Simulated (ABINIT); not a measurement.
AlN (P6_3mc), treated twice.

The database entry behind the starting cell differs from later determinations by our own check (inner coordinate u about 0.002 short), so it need not match the best structure at ambient conditions.

```xyz
4
Lattice="3.1130 0.0000 0.0000 -1.5565 2.6959 0.0000 0.0000 0.0000 4.9810" Properties=species:S:1:pos:R:3 pbc="T T T"
Al    0.0000    1.7973    0.0000
Al    1.5565    0.8986    2.4905
N     0.0000    1.7973    1.8928
N     1.5565    0.8986    4.3833
```

The cell and positions come from the Crystallography Open Database and are kept as given unless a step says otherwise.

The first (ABINIT, G0W0 on PBE, norm-conserving files, 6×6×4 mesh, 182 bands, screening to 228.6 eV, Godby-Needs plasmon pole) moved the gap on the mesh from 4.22 eV to 5.61 eV.

**Question.** What gap does the second give (ABINIT, G0W0 on PBE, norm-conserving files, 6×6×4 mesh, 182 bands, screening to 228.6 eV, analytic continuation)?

5.63 eV, that is +0.01 eV from the first. These two treatments agree here; that need not hold for other pole counts or grids.

In the G0W0 run levels were corrected at 1 k point alone, so a gap called «on the mesh» is the least over those, and an edge elsewhere would be missed.

Wall times in the study that this comes from, which may hold more runs than are used here (ABINIT, PBE, AlN, 4 atoms, k-mesh 6×6×4, cutoff 36 Ha), all on 8 MPI ranks of AMD EPYC 9R45 (Zen 5), shared host:

| run | bands | screening cutoff | frequencies | wall time |
| --- | --- | --- | --- | --- |
| states at fixed density | 190 | – | – | 26 s |
| screening | 182 | 8.4 Ha | plasmon pole | 70 s |
| G0W0 self-energy | 182 | 8.4 Ha | plasmon pole | 8.8 s |
| screening | 182 | 8.4 Ha | – | 5.3 min |
| G0W0 self-energy | 182 | 8.4 Ha | – | 8 s |

Each time is that of one step. Some steps read the files of earlier runs, which need not all be listed here.

[Paths, hosts, dates, memory and timing lines, banners, echoed tables and standing remarks are left out of the program output.]

[Logs are printed without paths, hosts, clocks, repeated set-up lines and the standing remarks that a program may print on its own settings, such as how far it seeks lower states.]

[Runs of the session that timed out or met a known fault of the program may be left out.]

[Hosts, paths, dates, database ids (printed as entryN), source tags and the programs' standing remarks are cut or masked in the printed files.]

[G0W0 gaps are taken among the corrected bands and points alone; a level outside them can change the order at an edge.]

[Where the unnamed code stands beside ABINIT at settings called matched, ABINIT's density can come from a denser mesh and the files from another edition; pairs whose starting gaps differed by over 0.03 eV were left out, so agreement reads better than it is.]
